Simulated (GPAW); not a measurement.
## Near-edge structure at the Se K edge of Cu2Se (Berzelianite, F-43m)

What does one-electron theory with a core hole give for the Se K edge of Cu2Se (Berzelianite, F-43m)?

Main program and level: GPAW 26.7.0; X-ray absorption from dipole matrix elements to empty bands, plane-wave PAW PBE.

Report form: the programs' logs are mostly left out.

The database entry behind the starting cell is an old determination (1945), so it need not match the best structure at ambient conditions.

## (1) The structure

Symmetry: F-43m, No. 216, cubic system. Conventional cell: a = 5.840 Å, b = 5.840 Å, c = 5.840 Å, α = 90.00°, β = 90.00°, γ = 90.00°. Nearest to Se lie 10 Cu at 2.53 to 2.92 Å. Nearest to Cu lie 4 Cu at 2.53 Å and 6 Se at 2.92 Å. Nearest to Cu lie 4 Se at 2.53 Å and 4 Cu at 2.53 Å. Farther neighbours and most contacts between anions are not listed.

## (2) Ground state of the crystal

A plain self-consistent run shows whether there is a gap, which decides the set-up of the core-hole run.

Input file scf.py:

```python
import numpy as np
from ase import Atoms
from ase.parallel import parprint, paropen
from gpaw import GPAW, PW, FermiDirac, Mixer, MixerDif, setup_paths
from gpaw.test import gen
setup_paths.insert(0, '.')
gen('Se', name='nch1s', xcname='PBE', corehole=(1, 0, 0), write_xml=True)
from gpaw.mpi import world
world.barrier()

atoms = Atoms('SeCu2',
    cell=[[0, 2.92, 2.92],
     [2.92, 0, 2.92],
     [2.92, 2.92, 0]],
    scaled_positions=[[0, 0, 0],
     [0.5, 0.5, 0.5],
     [0.75, 0.75, 0.75]],
    pbc=True)
atoms.calc = calc = GPAW(legacy_gpaw=True, mode=PW(430), xc='PBE', setups={0: 'nch1s'},
    kpts={'size': (7, 7, 7), 'gamma': True}, occupations=FermiDirac(0.05),
    charge=0, mixer=Mixer(0.1, 5, 50), maxiter=150,
    convergence={'density': 0.0001}, txt='scf.txt')
energy = atoms.get_potential_energy() + calc.get_reference_energy()
ef = calc.get_fermi_level()
out = dict(energy=energy, fermi=ef, forces=atoms.get_forces().tolist())
parprint(f'all-electron energy {energy:.4f} eV, Fermi level {ef:.4f} eV')
ev = np.array([[calc.get_eigenvalues(k, s) for k in range(len(calc.get_ibz_k_points()))] for s in range(calc.get_number_of_spins())])
out['homo'], out['lumo'], out['counts'] = ev[ev < ef].max(), ev[ev > ef].min(), sorted(set((ev < ef).sum((0, 2)).tolist()))
out['filled'] = (ev[:, 0] < ef).sum(1).tolist()
import json
with paropen('out.json', 'w') as f:
    json.dump(out, f)
```

Launch:

```console
$ OMP_NUM_THREADS=1 mpirun -n 4 gpaw python scf.py
```

Wall time 4 s (4 MPI ranks of Arm Neoverse V2, shared host); peak memory 0.17 GiB.

The mesh shows no gap, so the system is treated as a metal and the core electron is put at the Fermi level (neutral cell).

## (3) Spectrum without a core hole, 

Without a hole the spectrum is the empty density of states of the right symmetry on the absorber, weighted by matrix elements. It needs only the small cell and serves as the baseline. The data set with a hole of occupation 0 only carries the core orbital.

Input file xas.py:

```python
import numpy as np
from ase import Atoms
from ase.parallel import parprint, paropen
from gpaw import GPAW, PW, FermiDirac, Mixer, MixerDif, setup_paths
from gpaw.test import gen
setup_paths.insert(0, '.')
gen('Se', name='nch1s', xcname='PBE', corehole=(1, 0, 0), write_xml=True)
from gpaw.mpi import world
world.barrier()

atoms = Atoms('SeCu2',
    cell=[[0, 2.92, 2.92],
     [2.92, 0, 2.92],
     [2.92, 2.92, 0]],
    scaled_positions=[[0, 0, 0],
     [0.5, 0.5, 0.5],
     [0.75, 0.75, 0.75]],
    pbc=True)
atoms.calc = calc = GPAW(legacy_gpaw=True, mode=PW(430), xc='PBE', setups={0: 'nch1s'},
    kpts={'size': (10, 10, 10), 'gamma': True}, occupations=FermiDirac(0.1),
    charge=0, mixer=Mixer(0.1, 5, 50), maxiter=150,
    convergence={'density': 0.0001}, txt='scf.txt')
energy = atoms.get_potential_energy() + calc.get_reference_energy()
ef = calc.get_fermi_level()
out = dict(energy=energy, fermi=ef, forces=atoms.get_forces().tolist())
parprint(f'all-electron energy {energy:.4f} eV, Fermi level {ef:.4f} eV')
ev = np.array([[calc.get_eigenvalues(k, s) for k in range(len(calc.get_ibz_k_points()))] for s in range(calc.get_number_of_spins())])
out['homo'], out['lumo'], out['counts'] = ev[ev < ef].max(), ev[ev > ef].min(), sorted(set((ev < ef).sum((0, 2)).tolist()))
out['filled'] = (ev[:, 0] < ef).sum(1).tolist()

from ase.units import Ha
from gpaw.xas import dipole_matrix_elements
nb = int(calc.get_number_of_electrons() / 2) + 33
top = nb
nscf = calc.fixed_density(kpts={'size': (5, 5, 5), 'gamma': True},
    convergence={'eigenstates': 1.0}, txt='nscf.txt')
nscf.diagonalize_full_hamiltonian(nbands=nb)
cell = atoms.cell.array
ops = [cell.T @ U.T @ np.linalg.inv(cell.T) for U in nscf.wfs.kd.symmetry.op_scc]
E = np.arange(-25, 34, 0.1)
fwhm = np.interp(E, [4, 25], [2.33, 3.5])
Y, X, zero, highest = 0, 0, 1e9, 1e9
for spin in range(nscf.get_number_of_spins()):
    wfs = nscf.wfs
    A = dipole_matrix_elements(wfs.setups[0])
    eps = np.zeros((wfs.kd.nibzkpts, nb))
    d = np.zeros((3, A.shape[1], wfs.kd.nibzkpts, nb), complex)
    for kpt in wfs.kpt_u:
        if kpt.s == spin and 0 in kpt.P_ani:
            eps[kpt.k] = kpt.eps_n * Ha
            d[:, :, kpt.k] = (kpt.weight * wfs.nspins / 2) ** 0.5 * np.inner(A, kpt.P_ani[0])
    world.sum(eps)
    world.sum(d)
    T = np.einsum('amkn,bmkn->abkn', d, d.conj()).real
    T = sum(np.einsum('ai,ijkn,bj->abkn', R, T, R) for R in ops) / len(ops)
    empty = eps > ef
    zero, highest = min(zero, eps[empty].min()), min(highest, eps[:, top - 1].min())
    lines = [(eps, T, empty)] if spin == 0 else lines + [(eps, T, empty)]
for eps, T, empty in lines:
    f = np.einsum('aakn->akn', T).reshape(3, -1)
    x = eps.ravel() - zero
    w = np.interp(x, E, fwhm) / 2.35482
    g = np.exp(-0.5 * ((E[:, None] - x) / w) ** 2) / (w * (2 * np.pi) ** 0.5)
    Y = Y + (f * empty.ravel()) @ g.T
    X = X + (f * ~empty.ravel()) @ g.T
out.update(E=E.round(2).tolist(), xas=Y.tolist(), xes=X.tolist(), zero=zero, valid=highest - zero, nk=len(eps), nb=nb)
for i in range(0, len(E), 10):
    parprint(f'{E[i]:7.2f}', *(f'{v:10.3e}' for v in Y[:, i]))
import json
with paropen('out.json', 'w') as f:
    json.dump(out, f)
```

Launch:

```console
$ OMP_NUM_THREADS=1 mpirun -n 4 gpaw python xas.py
```

Run time: 16 s. Hardware: 4 MPI ranks; peak memory 0.16 GiB.

The run ended with an error.

The program stopped, so this step gives no result.

## (4) Reference energy of the supercell

The photon energy needs a difference of total energies, so the cell and mesh of the coming hole run are first run without a hole.

scf.py: that of step 2 with these lines changed.

```diff
@@ -10,12 +10,27 @@
 
-atoms = Atoms('SeCu2',
-    cell=[[0, 2.92, 2.92],
-     [2.92, 0, 2.92],
-     [2.92, 2.92, 0]],
+atoms = Atoms('Se6Cu12',
+    cell=[[2.92, 5.84, 2.92],
+     [5.84, -2.92, -2.92],
+     [2.92, 2.92, -5.84]],
     scaled_positions=[[0, 0, 0],
+     [0.5, 0.16666667, 0.16666667],
+     [0, 0.33333333, 0.33333333],
      [0.5, 0.5, 0.5],
-     [0.75, 0.75, 0.75]],
+     [0, 0.66666667, 0.66666667],
+     [0.5, 0.83333333, 0.83333333],
+     [0.75, 0.25, 0.75],
+     [0.25, 0.41666667, 0.91666667],
+     [0.75, 0.58333333, 0.08333333],
+     [0.25, 0.75, 0.25],
+     [0.75, 0.91666667, 0.41666667],
+     [0.25, 0.08333333, 0.58333333],
+     [0.125, 0.375, 0.625],
+     [0.625, 0.54166667, 0.79166667],
+     [0.125, 0.70833333, 0.95833333],
+     [0.625, 0.875, 0.125],
+     [0.125, 0.04166667, 0.29166667],
+     [0.625, 0.20833333, 0.45833333]],
     pbc=True)
 atoms.calc = calc = GPAW(legacy_gpaw=True, mode=PW(430), xc='PBE', setups={0: 'nch1s'},
-    kpts={'size': (7, 7, 7), 'gamma': True}, occupations=FermiDirac(0.05),
+    kpts={'size': (3, 3, 3), 'gamma': True}, occupations=FermiDirac(0.1),
     charge=0, mixer=Mixer(0.1, 5, 50), maxiter=150,
```

Launch:

```console
$ OMP_NUM_THREADS=1 mpirun -n 4 gpaw python scf.py
```

Elapsed: 58 s, on 4 MPI ranks; peak memory 0.29 GiB.

Reference energy: -936942.090 eV with the cores included.

## (5) Spectrum with XCH, Se atom 1

The holes are 7.2 Å apart. In GPAW the data set carries the hole's charge, so charge=0 means a charged cell and charge=-1 a neutral one. The excited electron is kept in the cell, where it fills the lowest empty states and screens the hole. After the field has converged, empty bands are computed with the density fixed and the dipole matrix elements are summed.

The absorber has 4 Cu at 2.53 Å and 6 Cu at 2.92 Å (10-fold, site symmetry -43m).

xas.py: that of step 3 with these lines changed.

```diff
@@ -6,3 +6,3 @@
 setup_paths.insert(0, '.')
-gen('Se', name='nch1s', xcname='PBE', corehole=(1, 0, 0), write_xml=True)
+gen('Se', name='fch1s', xcname='PBE', corehole=(1, 0, 1), write_xml=True)
 from gpaw.mpi import world
@@ -10,13 +10,28 @@
 
-atoms = Atoms('SeCu2',
-    cell=[[0, 2.92, 2.92],
-     [2.92, 0, 2.92],
-     [2.92, 2.92, 0]],
+atoms = Atoms('Se6Cu12',
+    cell=[[2.92, 5.84, 2.92],
+     [5.84, -2.92, -2.92],
+     [2.92, 2.92, -5.84]],
     scaled_positions=[[0, 0, 0],
+     [0.5, 0.16666667, 0.16666667],
+     [0, 0.33333333, 0.33333333],
      [0.5, 0.5, 0.5],
-     [0.75, 0.75, 0.75]],
+     [0, 0.66666667, 0.66666667],
+     [0.5, 0.83333333, 0.83333333],
+     [0.75, 0.25, 0.75],
+     [0.25, 0.41666667, 0.91666667],
+     [0.75, 0.58333333, 0.08333333],
+     [0.25, 0.75, 0.25],
+     [0.75, 0.91666667, 0.41666667],
+     [0.25, 0.08333333, 0.58333333],
+     [0.125, 0.375, 0.625],
+     [0.625, 0.54166667, 0.79166667],
+     [0.125, 0.70833333, 0.95833333],
+     [0.625, 0.875, 0.125],
+     [0.125, 0.04166667, 0.29166667],
+     [0.625, 0.20833333, 0.45833333]],
     pbc=True)
-atoms.calc = calc = GPAW(legacy_gpaw=True, mode=PW(430), xc='PBE', setups={0: 'nch1s'},
-    kpts={'size': (10, 10, 10), 'gamma': True}, occupations=FermiDirac(0.1),
-    charge=0, mixer=Mixer(0.1, 5, 50), maxiter=150,
+atoms.calc = calc = GPAW(legacy_gpaw=True, mode=PW(430), xc='PBE', setups={0: 'fch1s'},
+    kpts={'size': (3, 3, 3), 'gamma': True}, occupations=FermiDirac(0.1),
+    charge=-1, mixer=Mixer(0.1, 5, 50), maxiter=150,
     convergence={'density': 0.0001}, txt='scf.txt')
@@ -32,10 +47,9 @@
 from gpaw.xas import dipole_matrix_elements
-nb = int(calc.get_number_of_electrons() / 2) + 33
-top = nb
-nscf = calc.fixed_density(kpts={'size': (5, 5, 5), 'gamma': True},
-    convergence={'eigenstates': 1.0}, txt='nscf.txt')
-nscf.diagonalize_full_hamiltonian(nbands=nb)
+nb = int(calc.get_number_of_electrons() / 2) + 180
+top, nb = nb, nb + 8 + nb // 12
+nscf = calc.fixed_density(kpts={'size': (3, 3, 3), 'gamma': True}, nbands=nb,
+    convergence={'bands': top, 'eigenstates': 1e-5}, maxiter=60, txt='nscf.txt')
 cell = atoms.cell.array
 ops = [cell.T @ U.T @ np.linalg.inv(cell.T) for U in nscf.wfs.kd.symmetry.op_scc]
-E = np.arange(-25, 34, 0.1)
+E = np.arange(-6, 34, 0.1)
 fwhm = np.interp(E, [4, 25], [2.33, 3.5])
```

Launch:

```console
$ OMP_NUM_THREADS=1 mpirun -n 4 gpaw python xas.py
```

Wall time 3.6 min (4 MPI ranks); peak memory 0.43 GiB.

The Se K spectrum, Se atom 1, excited-electron core hole (neutral cell) (energy from the lowest empty level; intensity scaled to a mean of 1 over the first 20 eV):

| E (eV) | intensity |
| --- | --- |
| -2.0 | 0.02 |
| -1.5 | 0.07 |
| -1.0 | 0.16 |
| -0.5 | 0.33 |
| 0.0 | 0.56 |
| 0.5 | 0.82 |
| 1.0 | 1.07 |
| 1.5 | 1.29 |
| 2.0 | 1.49 |
| 2.5 | 1.67 |
| 3.0 | 1.84 |
| 3.5 | 1.95 |
| 4.0 | 1.96 |
| 4.5 | 1.86 |
| 5.0 | 1.68 |
| 5.5 | 1.48 |
| 6.0 | 1.29 |
| 6.5 | 1.13 |
| 7.0 | 0.98 |
| 7.5 | 0.81 |
| 8.0 | 0.64 |
| 8.5 | 0.50 |
| 9.0 | 0.41 |
| 9.5 | 0.39 |
| 10.0 | 0.42 |
| 10.5 | 0.49 |
| 11.0 | 0.58 |
| 11.5 | 0.66 |
| 12.0 | 0.74 |
| 12.5 | 0.82 |
| 13.0 | 0.89 |
| 13.5 | 0.95 |
| 14.0 | 1.00 |
| 14.5 | 1.01 |
| 15.0 | 1.00 |
| 15.5 | 0.95 |
| 16.0 | 0.90 |
| 16.5 | 0.85 |
| 17.0 | 0.80 |
| 17.5 | 0.77 |
| 18.0 | 0.76 |
| 18.5 | 0.76 |
| 19.0 | 0.77 |
| 19.5 | 0.79 |
| 20.0 | 0.83 |
| 20.5 | 0.86 |
| 21.0 | 0.90 |
| 21.5 | 0.95 |
| 22.0 | 0.99 |
| 22.5 | 1.02 |
| 23.0 | 1.04 |
| 23.5 | 1.05 |
| 24.0 | 1.04 |
| 24.5 | 1.01 |
| 25.0 | 0.98 |
| 25.5 | 0.94 |
| 26.0 | 0.91 |
| 26.5 | 0.88 |
| 27.0 | 0.88 |
| 27.5 | 0.89 |
| 28.0 | 0.92 |
| 28.5 | 0.96 |
| 29.0 | 1.01 |
| 29.5 | 1.05 |
| 30.0 | 1.07 |
| 30.5 | 1.06 |
| 31.0 | 1.04 |
| 31.5 | 0.99 |

Main maxima below 30 eV (height): 3.8 eV (1.97), 14.4 eV (1.01) and 23.4 eV (1.05). A K edge sees empty p states on the absorber.

The energy difference (zero at 12694 eV) isn't read as a photon energy: for so heavy an absorber the terms left out (the hole's spin, the functional's error) amount to tens of eV or more.

## (6) Spectrum with HCH, Se atom 1

The holes are 7.2 Å apart. The data set carries half a charge, which charge=0 leaves uncompensated but for the background. Half a hole is Slater's transition state, a compromise that weakens the attraction. After the field has converged, empty bands are computed with the density fixed and the dipole matrix elements are summed.

Changed against the first core-hole run: core hole from full to half.

xas.py: that of step 5 with these lines changed.

```diff
@@ -6,3 +6,3 @@
 setup_paths.insert(0, '.')
-gen('Se', name='fch1s', xcname='PBE', corehole=(1, 0, 1), write_xml=True)
+gen('Se', name='hch1s', xcname='PBE', corehole=(1, 0, 0.5), write_xml=True)
 from gpaw.mpi import world
@@ -33,5 +33,5 @@
     pbc=True)
-atoms.calc = calc = GPAW(legacy_gpaw=True, mode=PW(430), xc='PBE', setups={0: 'fch1s'},
+atoms.calc = calc = GPAW(legacy_gpaw=True, mode=PW(430), xc='PBE', setups={0: 'hch1s'},
     kpts={'size': (3, 3, 3), 'gamma': True}, occupations=FermiDirac(0.1),
-    charge=-1, mixer=Mixer(0.1, 5, 50), maxiter=150,
+    charge=0, mixer=Mixer(0.1, 5, 50), maxiter=150,
     convergence={'density': 0.0001}, txt='scf.txt')
```

It took 3.5 min on 4 MPI ranks; peak memory 0.43 GiB.

| E (eV) | first run | this run |
| --- | --- | --- |
| -2.0 | 0.02 | 0.01 |
| -1.0 | 0.16 | 0.10 |
| 0.0 | 0.56 | 0.41 |
| 1.0 | 1.07 | 0.86 |
| 2.0 | 1.49 | 1.24 |
| 3.0 | 1.84 | 1.61 |
| 4.0 | 1.96 | 1.94 |
| 5.0 | 1.68 | 1.94 |
| 6.0 | 1.29 | 1.61 |
| 7.0 | 0.98 | 1.25 |
| 8.0 | 0.64 | 0.86 |
| 9.0 | 0.41 | 0.52 |
| 10.0 | 0.42 | 0.41 |
| 11.0 | 0.58 | 0.51 |
| 12.0 | 0.74 | 0.66 |
| 13.0 | 0.89 | 0.79 |
| 14.0 | 1.00 | 0.91 |
| 15.0 | 1.00 | 0.97 |
| 16.0 | 0.90 | 0.92 |
| 17.0 | 0.80 | 0.81 |
| 18.0 | 0.76 | 0.74 |
| 19.0 | 0.77 | 0.73 |
| 20.0 | 0.83 | 0.76 |
| 21.0 | 0.90 | 0.82 |
| 22.0 | 0.99 | 0.89 |
| 23.0 | 1.04 | 0.96 |
| 24.0 | 1.04 | 0.99 |
| 25.0 | 0.98 | 0.96 |
| 26.0 | 0.91 | 0.90 |
| 27.0 | 0.88 | 0.85 |
| 28.0 | 0.92 | 0.85 |
| 29.0 | 1.01 | 0.92 |
| 30.0 | 1.07 | 1.00 |
| 31.0 | 1.04 | 1.02 |

The scaled spectrum changes by 13 % r.m.s. A shift of +0.6 eV leaves 5 %. The highest intensity below 24 eV goes from 3.8 eV (1.97) to 4.4 eV (2.00).

## (7) Reference energy of the cell

The cell and mesh change for the next run, so it gets a reference energy of its own.

Input file scf.py:

```python
import numpy as np
from ase import Atoms
from ase.parallel import parprint, paropen
from gpaw import GPAW, PW, FermiDirac, Mixer, MixerDif, setup_paths
from gpaw.test import gen
setup_paths.insert(0, '.')
gen('Se', name='nch1s', xcname='PBE', corehole=(1, 0, 0), write_xml=True)
from gpaw.mpi import world
world.barrier()

atoms = Atoms('SeCu2',
    cell=[[0, 2.92, 2.92],
     [2.92, 0, 2.92],
     [2.92, 2.92, 0]],
    scaled_positions=[[0, 0, 0],
     [0.5, 0.5, 0.5],
     [0.75, 0.75, 0.75]],
    pbc=True)
atoms.calc = calc = GPAW(legacy_gpaw=True, mode=PW(430), xc='PBE', setups={0: 'nch1s'},
    kpts={'size': (5, 5, 5), 'gamma': True}, occupations=FermiDirac(0.1),
    charge=0, mixer=Mixer(0.1, 5, 50), maxiter=150,
    convergence={'density': 0.0001}, txt='scf.txt')
energy = atoms.get_potential_energy() + calc.get_reference_energy()
ef = calc.get_fermi_level()
out = dict(energy=energy, fermi=ef, forces=atoms.get_forces().tolist())
parprint(f'all-electron energy {energy:.4f} eV, Fermi level {ef:.4f} eV')
ev = np.array([[calc.get_eigenvalues(k, s) for k in range(len(calc.get_ibz_k_points()))] for s in range(calc.get_number_of_spins())])
out['homo'], out['lumo'], out['counts'] = ev[ev < ef].max(), ev[ev > ef].min(), sorted(set((ev < ef).sum((0, 2)).tolist()))
out['filled'] = (ev[:, 0] < ef).sum(1).tolist()
import json
with paropen('out.json', 'w') as f:
    json.dump(out, f)
```

Launch:

```console
$ OMP_NUM_THREADS=1 mpirun -n 4 gpaw python scf.py
```

Elapsed: 3.9 s, on 4 MPI ranks; peak memory 0.16 GiB.

## (8) Spectrum with XCH, Se atom 1

A smaller cell brings the holes closer; here they are 4.1 Å apart.

Changed against the first core-hole run: supercell atoms from 18 to 3; the field's mesh follows (3×3×3 to 5×5×5).

xas.py: that of step 6 with these lines changed.

```diff
@@ -6,3 +6,3 @@
 setup_paths.insert(0, '.')
-gen('Se', name='hch1s', xcname='PBE', corehole=(1, 0, 0.5), write_xml=True)
+gen('Se', name='fch1s', xcname='PBE', corehole=(1, 0, 1), write_xml=True)
 from gpaw.mpi import world
@@ -10,28 +10,13 @@
 
-atoms = Atoms('Se6Cu12',
-    cell=[[2.92, 5.84, 2.92],
-     [5.84, -2.92, -2.92],
-     [2.92, 2.92, -5.84]],
+atoms = Atoms('SeCu2',
+    cell=[[0, 2.92, 2.92],
+     [2.92, 0, 2.92],
+     [2.92, 2.92, 0]],
     scaled_positions=[[0, 0, 0],
-     [0.5, 0.16666667, 0.16666667],
-     [0, 0.33333333, 0.33333333],
      [0.5, 0.5, 0.5],
-     [0, 0.66666667, 0.66666667],
-     [0.5, 0.83333333, 0.83333333],
-     [0.75, 0.25, 0.75],
-     [0.25, 0.41666667, 0.91666667],
-     [0.75, 0.58333333, 0.08333333],
-     [0.25, 0.75, 0.25],
-     [0.75, 0.91666667, 0.41666667],
-     [0.25, 0.08333333, 0.58333333],
-     [0.125, 0.375, 0.625],
-     [0.625, 0.54166667, 0.79166667],
-     [0.125, 0.70833333, 0.95833333],
-     [0.625, 0.875, 0.125],
-     [0.125, 0.04166667, 0.29166667],
-     [0.625, 0.20833333, 0.45833333]],
+     [0.75, 0.75, 0.75]],
     pbc=True)
-atoms.calc = calc = GPAW(legacy_gpaw=True, mode=PW(430), xc='PBE', setups={0: 'hch1s'},
-    kpts={'size': (3, 3, 3), 'gamma': True}, occupations=FermiDirac(0.1),
-    charge=0, mixer=Mixer(0.1, 5, 50), maxiter=150,
+atoms.calc = calc = GPAW(legacy_gpaw=True, mode=PW(430), xc='PBE', setups={0: 'fch1s'},
+    kpts={'size': (5, 5, 5), 'gamma': True}, occupations=FermiDirac(0.1),
+    charge=-1, mixer=Mixer(0.1, 5, 50), maxiter=150,
     convergence={'density': 0.0001}, txt='scf.txt')
@@ -47,6 +32,7 @@
 from gpaw.xas import dipole_matrix_elements
-nb = int(calc.get_number_of_electrons() / 2) + 180
-top, nb = nb, nb + 8 + nb // 12
-nscf = calc.fixed_density(kpts={'size': (3, 3, 3), 'gamma': True}, nbands=nb,
-    convergence={'bands': top, 'eigenstates': 1e-5}, maxiter=60, txt='nscf.txt')
+nb = int(calc.get_number_of_electrons() / 2) + 33
+top = nb
+nscf = calc.fixed_density(kpts={'size': (5, 5, 5), 'gamma': True},
+    convergence={'eigenstates': 1.0}, txt='nscf.txt')
+nscf.diagonalize_full_hamiltonian(nbands=nb)
 cell = atoms.cell.array
```

Launch:

```console
$ OMP_NUM_THREADS=1 mpirun -n 4 gpaw python xas.py
```

Wall time 14 s (4 MPI ranks); peak memory 0.15 GiB.

The run ended with an error.

The program stopped, so this step gives no result.

(Continued in part 2 of 2.)

[Logs are printed without paths, hosts, clocks, repeated set-up lines and the standing remarks that a program may print on its own settings, such as how far it seeks lower states.]

[Hosts, paths, dates, database ids (printed as entryN), source tags and the programs' standing remarks are cut or masked in the printed files.]

[Lists of maxima count a maximum above −3 eV only where it reaches 4 % of the highest in the window and stands out from its surroundings by 2 % of it (1.5 % where it reaches 55 %); shoulders and weaker maxima are passed over, and of the rest the first, up to two pre-edge ones and the few strongest are named.]
